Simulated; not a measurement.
# The vacancy V_Cl in SrClF (P4/nmm) at charge 0

Wanted: the geometry of V_Cl at charge 0 in SrClF (P4/nmm), and the states that it brings. We take a cell of 24 host atoms with 1 Cl taken out.

Calculated with an electronic-structure code; plane-wave PAW DFT, PBEsol; relaxation and single points of a defect supercell.

**1. The starting structure**

The cell holds 23 atoms: 8 Sr, 7 Cl and 8 F. Cell: a = 9.010 Å, b = 9.010 Å, c = 9.010 Å, α = 126.1°, β = 126.1°, γ = 79.8°. It derives from SrClF (space group P4/nmm). Nearest the centre at fractional (0.822, 0.572, 0.750): Sr7 at 3.06 Å, Sr4 at 3.08 Å, Sr2 at 3.08 Å, Sr3 at 3.08 Å, Sr1 at 3.08 Å, F19 at 3.20 Å, F21 at 3.20 Å, F17 at 3.20 Å.

Known beforehand: the electronic dielectric constant, (3.01, 3.01, 2.95), and the static one, (8.94, 8.94, 8.62), from a response run on this crystal (DFPT, PBEsol) at that run's own cell.

The cell's shortest repeat is 8.2 Å.

Spin is on, and the cell's moment is fixed at 1 μB.

**2. Geometry, PBEsol**

Each atom starts 0.05 Å or so off its site in a random direction: a symmetric start keeps its symmetry, and would miss off-centre moves and Jahn–Teller distortions. Forces are taken at the zone centre alone. The electron count is odd, so at least one spin is unpaired; this run locks the moment at 1 μB.

Input file q0_M1.relax/input.yaml:

```yaml
crystal:
  lattice:
    - [-4.08544465, 4.08544465, 6.91312049]
    - [4.08544465, -4.08544465, 6.91312049]
    - [4.08544465, 4.08544465, -6.91312049]
  atoms:
    - { symbol: Sr, position: [0.14934499, 0.39934499, 0.75] }
    - { symbol: Sr, position: [0.14934499, 0.89934499, 0.25] }
    - { symbol: Sr, position: [0.64934499, 0.39934499, 0.25] }
    - { symbol: Sr, position: [0.64934499, 0.89934499, 0.75] }
    - { symbol: Sr, position: [0.10065501, 0.35065501, 0.25] }
    - { symbol: Sr, position: [0.10065501, 0.85065501, 0.75] }
    - { symbol: Sr, position: [0.60065501, 0.35065501, 0.75] }
    - { symbol: Sr, position: [0.60065501, 0.85065501, 0.25] }
    - { symbol: Cl, position: [0.32180771, 0.07180771, 0.75] }
    - { symbol: Cl, position: [0.32180771, 0.57180771, 0.25] }
    - { symbol: Cl, position: [0.82180771, 0.07180771, 0.25] }
    - { symbol: Cl, position: [0.82180771, 0.57180771, 0.75] }
    - { symbol: Cl, position: [0.42819229, 0.17819229, 0.25] }
    - { symbol: Cl, position: [0.42819229, 0.67819229, 0.75] }
    - { symbol: Cl, position: [0.92819229, 0.17819229, 0.75] }
    - { symbol: Cl, position: [0.92819229, 0.67819229, 0.25] }
    - { symbol: F, position: [0.25, 0.25, 0.5] }
    - { symbol: F, position: [0.25, 0.75, 0.0] }
    - { symbol: F, position: [0.75, 0.25, 0.0] }
    - { symbol: F, position: [0.75, 0.75, 0.5] }
    - { symbol: F, position: [0.0, 0.0, 0.0] }
    - { symbol: F, position: [0.0, 0.5, 0.5] }
    - { symbol: F, position: [0.5, 0.0, 0.5] }
    - { symbol: F, position: [0.5, 0.5, 0.0] }
  supercell: [1, 1, 1]
  defects: [{ vacancy: 11 }]
basis:
  ecutwfc: 420
  xc_grid: 2
hamiltonian:
  xc: pbesol
  pseudopotentials: { kind: paw, paw: { folder: soft_1 }, xc_functional: pbe }
kpoints:
  mp_grid: { grid: [1, 1, 1] }
magnetization:
  spin_polarized: true
  initial_magnetization: 1
  spin_locking: { lock_magnetization: hard }
scf:
  occupations: { method: fixed }
  max_iter: 60
output:
  forces: true
  charged_corrections: { epsilon: [3.01, 3.01, 2.95], static_epsilon: [8.94, 8.94, 8.62] }
relax:
  f_tol: 0.01
  max_steps: 80
  random_displacement: { amplitude: 0.05, seed: 9441 }
checkpoint:
  write: "../q0_M1.relax.run"
  compress: false
  write_wavefunctions: true
  write_every: 100000
```

Run with:

```
$ dft run input.yaml --threads 4 --pin off --max-ram 15073MiB --backend cpu --events-out ev --progress --plain --runs-dir out
```

Numbers of over 12 decimals in the logs are rounded to 6 here.

What it wrote:

```text
[... repeated set-up lines and file paths are left out, and long positions are rounded to six places ...]
Engine: dft, aarch64-unknown-linux-gnu
Pseudopotentials: kind: paw
Pseudopotential: Sr, paw, valence charge 10, recommended cutoff 420 eV (normal), soft_1/Sr.paw
Pseudopotential: Cl, paw, valence charge 7, recommended cutoff 420 eV (normal), soft_1/Cl.paw
Pseudopotential: F, paw, valence charge 7, recommended cutoff 420 eV (normal), soft_1/F.paw
Functional definition: PBEsol
  exchange = pbesol_x
  correlation = pbesol_c
Crystal: 23 atoms, lattice volume = 461.544 Å³
Basis set: ecut = 420 eV, 9051 PW (Γ), exchange–correlation on 128×128×128 points (8 copies of the dense FFT grid, shifted against one another)
Bands: 116, of which v1, the nominal top of the filled ones, is band 93 counted from 1 (92 counted from 0)
Symmetry: 1 space group operations
k-points: 1
Non-local potential: Sr, projectors of the file, l = 0: 3, l = 1: 2, l = 2: 2
Non-local potential: Cl, projectors of the file, l = 0: 2, l = 1: 2, l = 2: 1
Non-local potential: F, projectors of the file, l = 0: 2, l = 1: 2, l = 2: 1
PAW form: soft (Blöchl's): semilocal exchange-correlation on the pseudo side does not see the compensation charge
PAW frozen core: Sr, regenerated for the run's functional, and the local potential with it (the file was generated under x = pbe(κ = 0.804, μ = 0.219515), c = pbe(β = 0.066725))
PAW frozen core: Cl, regenerated for the run's functional, and the local potential with it (the file was generated under x = pbe(κ = 0.804, μ = 0.219515), c = pbe(β = 0.066725))
PAW frozen core: F, regenerated for the run's functional, and the local potential with it (the file was generated under x = pbe(κ = 0.804, μ = 0.219515), c = pbe(β = 0.066725))
PAW one-centre angular grid: Sr, 110 points (default); XC on 64 Gauss nodes
PAW one-centre angular grid: Cl, 110 points (default); XC on 64 Gauss nodes
PAW one-centre angular grid: F, 110 points (default); XC on 64 Gauss nodes
Initial density: superposition of atomic densities (chi_scale 0.1, normalization cell, long waves kept (reshape's long-wave potential 0.20 eV rms))
Starting moments: Σ|m| = 1 μB on 23 of 23 sites
Initial wavefunctions: pseudopotential atomic-orbital guess
Functional: x = pbesol(κ = 0.804, μ = 0.123457), c = pbesol(β = 0.046)
SCF iter   1: F=—  HF=-41848.810170 eV  |F-HF|=—  |Δ(HF+E_count)|=         —  Δρ=8.50e-2 (↑8.50e-2 ↓8.27e-2)  dr2=1.30e2  dr2_m=3.80e-2  M=1.000 μB ∫|m|=1.026 μB  β_m=0.30  ethr=3.10e-3  ⟨swp⟩=8.0  Hψ=960  notcnv=0  defer=42
preconditioner: auto → Resta (q_TF=auto, 2.343 Å⁻¹)  ε∞=3.4  [insulator: Δε(μ)=0.886 eV  Ē_g=14.504 eV  n_scr=88 (ndim 8)  ℏωp=22.5 eV  f_vac=0.003  ε∞_Penn≈3.4]
spin=Collinear: Resta preconditioning applied to the charge; magnetization (m = ρ↑ − ρ↓) channel mixes plain (no charge-response kernel on spin).
SCF iter   2: F=—  HF=-41822.372032 eV  |F-HF|=—  |Δ(HF+E_count)|=    2.64e1  Δρ=1.71e-2 (↑1.71e-2 ↓1.71e-2)  dr2=1.09e1  dr2_m=2.41e-2  M=1.000 μB ∫|m|=1.021 μB  β_m=0.33  ethr=3.10e-3  ⟨swp⟩=4.0  Hψ=575  notcnv=0  defer=41
SCF iter   3: F=—  HF=-41819.961747 eV  |F-HF|=—  |Δ(HF+E_count)|=    2.41e0  Δρ=1.13e-2 (↑1.04e-2 ↓1.13e-2)  dr2=3.85e0  dr2_m=1.10e-2  M=1.000 μB ∫|m|=1.037 μB  β_m=0.60  ethr=3.10e-3  ⟨swp⟩=3.5  Hψ=381  notcnv=0  defer=41
SCF iter   4: F=—  HF=-41818.700347 eV  |F-HF|=—  |Δ(HF+E_count)|=    1.26e0  Δρ=3.19e-3 (↑2.93e-3 ↓3.19e-3)  dr2=1.17e-1  dr2_m=3.85e-4  M=1.000 μB ∫|m|=1.049 μB  β_m=0.76  ethr=2.08e-3  ⟨swp⟩=4.0  Hψ=407  notcnv=0  defer=43
SCF iter   5: F=—  HF=-41818.731948 eV  |F-HF|=—  |Δ(HF+E_count)|=   3.16e-2  Δρ=1.53e-3 (↑1.46e-3 ↓1.53e-3)  dr2=2.69e-2  dr2_m=6.70e-5  M=1.000 μB ∫|m|=1.041 μB  β_m=0.71  ethr=6.31e-5  ⟨swp⟩=3.5  Hψ=427  notcnv=0  defer=43
SCF iter   6: F=—  HF=-41818.730783 eV  |F-HF|=—  |Δ(HF+E_count)|=   1.16e-3  Δρ=5.40e-4 (↑4.87e-4 ↓5.40e-4)  dr2=3.30e-3  dr2_m=1.90e-5  M=1.000 μB ∫|m|=1.042 μB  β_m=0.66  ethr=1.46e-5  ⟨swp⟩=3.5  Hψ=375  notcnv=0  defer=43
SCF iter   7: F=—  HF=-41818.731677 eV  |F-HF|=—  |Δ(HF+E_count)|=   8.94e-4  Δρ=1.17e-4 (↑1.10e-4 ↓1.17e-4)  dr2=2.38e-4  dr2_m=3.92e-6  M=1.000 μB ∫|m|=1.042 μB  β_m=0.83  ethr=1.79e-6  ⟨swp⟩=3.0  Hψ=373  notcnv=0  defer=43
SCF iter   8: F=—  HF=-41818.732783 eV  |F-HF|=—  |Δ(HF+E_count)|=   1.11e-3  Δρ=3.22e-5 (↑3.22e-5 ↓3.07e-5)  dr2=1.35e-5  dr2_m=1.74e-7  M=1.000 μB ∫|m|=1.043 μB  β_m=0.87  ethr=1.29e-7  ⟨swp⟩=3.5  Hψ=363  notcnv=0  defer=43
SCF iter   9: F=—  HF=-41818.732766 eV  |F-HF|=—  |Δ(HF+E_count)|=   1.67e-5  Δρ=1.92e-5 (↑1.91e-5 ↓1.92e-5)  dr2=3.97e-6  dr2_m=1.34e-8  M=1.000 μB ∫|m|=1.043 μB  β_m=0.77  ethr=1.35e-9  ⟨swp⟩=5.5  Hψ=873  notcnv=0
SCF iter  10: F=—  HF=-41818.732765 eV  |F-HF|=—  |Δ(HF+E_count)|=   7.02e-7  Δρ=6.25e-6 (↑6.19e-6 ↓6.25e-6)  dr2=4.65e-7  dr2_m=5.19e-9  M=1.000 μB ∫|m|=1.043 μB  β_m=0.76  ethr=1.35e-9  ⟨swp⟩=5.0  Hψ=714  notcnv=0
SCF iter  11: F=-41818.732766 eV  HF=-41818.732766 eV  |F-HF|=3.13e-8  |Δ(HF+E_count)|=   4.12e-8  Δρ=2.54e-6 (↑2.52e-6 ↓2.54e-6)  dr2=8.47e-8  dr2_m=3.76e-10  M=1.000 μB ∫|m|=1.043 μB  ethr=2.52e-10  ⟨swp⟩=3.0  Hψ=517  notcnv=0
SCF 1 converged in 11 iterations: F = -41818.732766 eV  dr2 = 8.47e-8
  greatest PAW one-centre occupation: 0.987 electrons in one spin orbital (limit 2), on the Sr atom at site 0 (counted from 0), in its partial waves of l = 0
relax step   1: F+E_penalty+E_count = -41818.73276551 eV  Δ(F+E_penalty+E_count) = +0.000e0 eV  max|allowed force component| = 3.510e-1 eV/Å  Δτ_max = 0.0000 Å  (11 SCF iters, dr2 threshold 2.50e-6 eV, accepted)
[... the SCF cycles and remarks between the steps are left out from here to the last step ...]
relax step   2: F+E_penalty+E_count = -41818.80046654 eV  Δ(F+E_penalty+E_count) = -6.770e-2 eV  max|allowed force component| = 3.867e-1 eV/Å  Δτ_max = 0.0880 Å  (7 SCF iters, dr2 threshold 7.70e-6 eV, accepted)
relax step   3: F+E_penalty+E_count = -41818.86524092 eV  Δ(F+E_penalty+E_count) = -6.477e-2 eV  max|allowed force component| = 1.056e-2 eV/Å  Δτ_max = 0.0560 Å  (7 SCF iters, dr2 threshold 9.35e-6 eV, accepted)
relax step   4: F+E_penalty+E_count = -41818.86524142 eV  Δ(F+E_penalty+E_count) = -5.048e-7 eV  max|allowed force component| = 1.056e-2 eV/Å  Δτ_max = 0.0000 Å  (3 SCF iters, accepted)
SCF iter   1: F=—  HF=-41818.864451 eV  |F-HF|=—  |Δ(HF+E_count)|=         —  Δρ=1.09e-4 (↑1.09e-4 ↓9.87e-5)  dr2=1.52e-4  dr2_m=4.69e-7  M=1.000 μB ∫|m|=1.044 μB  β_m=0.30  ethr=2.25e-6  ⟨swp⟩=5.0  Hψ=453  notcnv=0  defer=43
SCF iter   2: F=—  HF=-41818.864449 eV  |F-HF|=—  |Δ(HF+E_count)|=   1.97e-6  Δρ=7.27e-5 (↑7.27e-5 ↓6.57e-5)  dr2=6.85e-5  dr2_m=2.52e-7  M=1.000 μB ∫|m|=1.044 μB  β_m=0.59  ethr=8.19e-8  ⟨swp⟩=2.5  Hψ=333  notcnv=0  defer=43
SCF iter   3: F=—  HF=-41818.865355 eV  |F-HF|=—  |Δ(HF+E_count)|=   9.06e-4  Δρ=1.18e-5 (↑1.18e-5 ↓1.13e-5)  dr2=1.71e-6  dr2_m=6.55e-9  M=1.000 μB ∫|m|=1.044 μB  β_m=0.63  ethr=3.70e-8  ⟨swp⟩=2.0  Hψ=350  notcnv=0  defer=43
SCF iter   4: F=—  HF=-41818.865355 eV  |F-HF|=—  |Δ(HF+E_count)|=   1.80e-7  Δρ=4.79e-6 (↑4.79e-6 ↓4.72e-6)  dr2=3.44e-7  dr2_m=9.93e-10  M=1.000 μB ∫|m|=1.044 μB  β_m=0.78  ethr=9.27e-10  ⟨swp⟩=2.0  Hψ=368  notcnv=0  defer=43
SCF iter   5: F=—  HF=-41818.865355 eV  |F-HF|=—  |Δ(HF+E_count)|=   2.71e-8  Δρ=3.37e-6 (↑3.37e-6 ↓3.33e-6)  dr2=1.30e-7  dr2_m=2.54e-11  M=1.000 μB ∫|m|=1.044 μB  β_m=0.65  ethr=5.41e-11  ⟨swp⟩=5.0  Hψ=839  notcnv=0
SCF iter   6: F=-41818.865355 eV  HF=-41818.865355 eV  |F-HF|=3.39e-9  |Δ(HF+E_count)|=   3.33e-8  Δρ=7.80e-7 (↑7.80e-7 ↓7.78e-7)  dr2=9.62e-9  dr2_m=2.19e-11  M=1.000 μB ∫|m|=1.044 μB  ethr=5.41e-11  ⟨swp⟩=4.0  Hψ=667  notcnv=0
SCF 5 converged in 6 iterations: F = -41818.865355 eV  dr2 = 9.62e-9
relax step   5: F+E_penalty+E_count = -41818.86535511 eV  Δ(F+E_penalty+E_count) = -1.137e-4 eV  max|allowed force component| = 1.990e-3 eV/Å  Δτ_max = 0.0036 Å  (6 SCF iters, accepted)
NSCF: frozen V_eff on 1 k-points
the search or the solves at the SCF's close seem to have found levels that the self-consistency loop had missed (the run counts 1). By its estimate they hold under 1e-12 electrons; where the run keeps them, the occupations were computed again with them
SCF converged after 6 iterations
Stability checked in part: among states of this total moment the steps that led to this state did not find it unstable. No probe was made; neither looks for a lower state of another moment (fixed_total_moment; see scf.lower_state_search)
Magnetization: 1.0000 μB (93.0000 up, 92.0000 down)
Absolute magnetization: 1.0431 μB (∫|ρ↑−ρ↓|, with the PAW one-centre terms)
Spin contamination: 0.0009 ħ² per cell (⟨S²⟩ above its minimum at these occupations)
Per-site moments (μB) at R_I (Å): [(0.011703, 1.018160), (0.011707, 1.018117), (0.011701, 1.018152), [... 20 left out ...]
Free energy (F): -41818.865355 eV
Harris-Foulkes:  -41818.865355 eV  (|F-HF|=3.39e-9)
Internal energy: -41818.865355 eV  (E = F + TS)
E sigma→0 (E₀):  -41818.865355 eV
Fermi energy:    8.545951 (↑ 8.545951, ↓ 4.293094) eV
--- Per-component energies (eV) ---
  E_band       = -1015.015174
  E_kinetic    = 4524.170590
  E_local      = -12835.628662  (includes V_loc(G=0)·N_el)
  E_nonlocal   = 2797.297659
  E_hartree    = 4151.863574
  E_xc         = -2753.976515
  E_vxc        = -2854.912283  (∫ρ·V_xc dr)
  E_paw        = -27197.457417  (= ΣΔE_a)
  E_vpaw       = -949.674617  (= ΣTr[D̂ρ^β])
  E_aug_tail   = 0.006255  (compensation charges beyond the density's cutoff)
  E_ewald      = -10507.104190
  E_core_change = 1.963350  (= ΣΔE_core)
  E_smearing   = -0.000000  (= −TS)
  E_closure    = 0.000000  (closes the sum)
  Σ components = -41818.865355   (vs F -41818.865355, Δ=0.00e0)
--- Forces (eV/Å), atoms counted from 1 ---
  atom   1  Sr     0.00028411    -0.00035662    -0.00103171
  atom   2  Sr    -0.00016527    -0.00048560    -0.00082399
  atom   3  Sr     0.00065997     0.00045301    -0.00107152
  atom   4  Sr    -0.00063047     0.00024301    -0.00095213
  atom   5  Sr    -0.00018861     0.00011232     0.00095118
  atom   6  Sr     0.00017792    -0.00016862    -0.00075166
  atom   7  Sr    -0.00000643    -0.00003677     0.00032548
  atom   8  Sr     0.00013957     0.00016319     0.00056623
  atom   9  Cl    -0.00034656    -0.00037102    -0.00198966
  atom  10  Cl     0.00009807     0.00008898    -0.00106442
  atom  11  Cl     0.00021473    -0.00000486    -0.00126300
  atom  12  Cl     0.00016963    -0.00059619     0.00067612
  atom  13  Cl     0.00005376     0.00036534     0.00052211
  atom  14  Cl    -0.00013908     0.00028014     0.00052003
  atom  15  Cl    -0.00014093    -0.00024908     0.00078964
  atom  16  F      0.00003467    -0.00032709     0.00023172
  atom  17  F     -0.00008574     0.00017933     0.00093397
  atom  18  F     -0.00004164     0.00049142     0.00019911
  atom  19  F      0.00001299     0.00002376     0.00107235
  atom  20  F     -0.00014445     0.00005488     0.00057662
  atom  21  F     -0.00015392     0.00005273     0.00098781
  atom  22  F     -0.00026994     0.00016307     0.00032529
  atom  23  F      0.00045441    -0.00009650     0.00027460
  max |Σ_I F_I| component: 2.12e-5 eV/Å
--- Band table (eV) ---
  k-point 0 ↑: bands = ["-27.3772", "-27.3519", "-27.3383", "-27.3245", [... 108 left out ...] "12.9062", "12.9373", "12.9374", "13.1376"]
  k-point 0 ↓: bands = ["-27.3702", "-27.3495", "-27.3279", "-27.3173", [... 108 left out ...] "12.9491", "12.9947", "12.9947", "13.2534"]
--- Relaxed structure (5 steps of the walk, 5 accepted, 0 SCFs on fresh bases) ---
  F+E_penalty+E_count = -41818.86535511 eV   max|allowed force component| = 1.990e-3 eV/Å
  atoms:
    - { symbol: Sr, position: [0.151085, 0.397430, 0.750223] }
    - { symbol: Sr, position: [0.151086, 0.899820, 0.252619] }
    - { symbol: Sr, position: [0.648686, 0.397427, 0.247818] }
    - { symbol: Sr, position: [0.648694, 0.899835, 0.750231] }
    - { symbol: Sr, position: [0.101720, 0.350466, 0.250228] }
    - { symbol: Sr, position: [0.100811, 0.849550, 0.750223] }
    - { symbol: Sr, position: [0.602130, 0.350874, 0.750221] }
    - { symbol: Sr, position: [0.601720, 0.850465, 0.250217] }
    - { symbol: Cl, position: [0.320722, 0.069475, 0.750276] }
    - { symbol: Cl, position: [0.322128, 0.570858, 0.250199] }
    - { symbol: Cl, position: [0.822147, 0.070855, 0.250191] }
    - { symbol: Cl, position: [0.433190, 0.181878, 0.256249] }
    - { symbol: Cl, position: [0.433111, 0.675898, 0.750191] }
    - { symbol: Cl, position: [0.927131, 0.181890, 0.750196] }
    - { symbol: Cl, position: [0.927178, 0.675912, 0.244287] }
    - { symbol: F, position: [0.250412, 0.249864, 0.499510] }
    - { symbol: F, position: [0.246619, 0.747909, -0.002320] }
    - { symbol: F, position: [0.751837, 0.249873, 0.000932] }
    - { symbol: F, position: [0.751698, 0.747907, 0.502764] }
    - { symbol: F, position: [-0.000818, -0.004608, -0.002308] }
    - { symbol: F, position: [-0.000843, 0.500444, 0.502766] }
    - { symbol: F, position: [0.501112, -0.000859, 0.499502] }
    - { symbol: F, position: [0.501129, 0.500585, 0.000934] }
```

Wall time 10 s (4 threads of Arm Neoverse V2, shared host); peak memory 0.71 GiB.

Step by step:

```csv
step,energy less that of the first step (eV),largest force component (eV/Å)
1,0.0000,0.3510
2,-0.0677,0.3867
3,-0.1325,0.0106
4,-0.1325,0.0106
5,-0.1326,0.0020
```

The atoms that moved most (Å, from the sites as typed, ahead of the random displacement, the mean shift of all atoms taken out):

```csv
atom,dx,dy,dz,length
Cl12,0.024,0.025,0.018,0.039
Cl14,0.024,-0.025,0.018,0.039
Cl13,-0.024,0.024,0.018,0.039
Cl15,-0.024,-0.024,0.018,0.039
F21,0.021,0.000,-0.020,0.029
F17,0.000,-0.021,-0.020,0.029
F19,0.000,0.021,-0.020,0.029
F20,-0.021,0.000,-0.020,0.029
```

The relaxed structure:

```xyz
23
Lattice="-4.0854 4.0854 6.9131 4.0854 -4.0854 6.9131 4.0854 4.0854 -6.9131" Properties=species:S:1:pos:R:3 pbc="T T T"
Sr    4.0714    2.0586   -1.3944
Sr    4.0910   -2.0269    5.5187
Sr   -0.0141    2.0389    5.5187
Sr    4.0911    2.0390    5.5187
Sr    2.0385    0.0061    1.3962
Sr    6.1239    0.0061    1.3836
Sr    2.0385    4.0915    1.4019
Sr    2.0385    0.0060    8.3093
Cl    2.0388    4.0917   -2.4893
Cl    2.0383    0.0060    4.4437
Cl   -2.0472    4.0915    4.4438
Cl    0.0202    2.0736    2.4806
Cl    4.0568    2.0730    2.4806
Cl    0.0202    6.1095    2.4806
Cl   -0.0285    2.0246    9.3936
F     2.0385    2.0430    0.0053
F     2.0385   -2.0575    6.8913
F    -2.0469    2.0546    6.9185
F     2.0385    2.0695    6.8913
F    -0.0249    0.0061   -0.0216
F     4.1020    0.0060   -0.0219
F    -0.0101    4.0915    0.0052
F     0.0016    0.0060    6.9185
```

The largest force component ends at 0.0020 eV/Å, within the tolerance of 0.01 eV/Å. The energy fell by 0.13 eV, counted from the randomly displaced start.

The atoms nearest to the centre after the run:

```csv
atom,distance (Å)
Sr7,3.048
Sr4,3.087
Sr3,3.092
Sr2,3.095
Sr1,3.100
F19,3.167
F20,3.168
F21,3.173
F17,3.174
```

[end of part 1 of 2]

[Logs are printed without paths, hosts, clocks, repeated set-up lines and the standing remarks that a program may print on its own settings, such as how far it seeks lower states.]

[Hosts, paths, dates, database ids (printed as entryN), source tags and the programs' standing remarks are cut or masked in the printed files.]

[A defect's name tells the site on which it was built; relaxed atoms can leave that site.]

[For some hosts the program warned that the k-mesh of the response run may be too coarse for force constants and the static dielectric constant; such warnings are not shown here.]
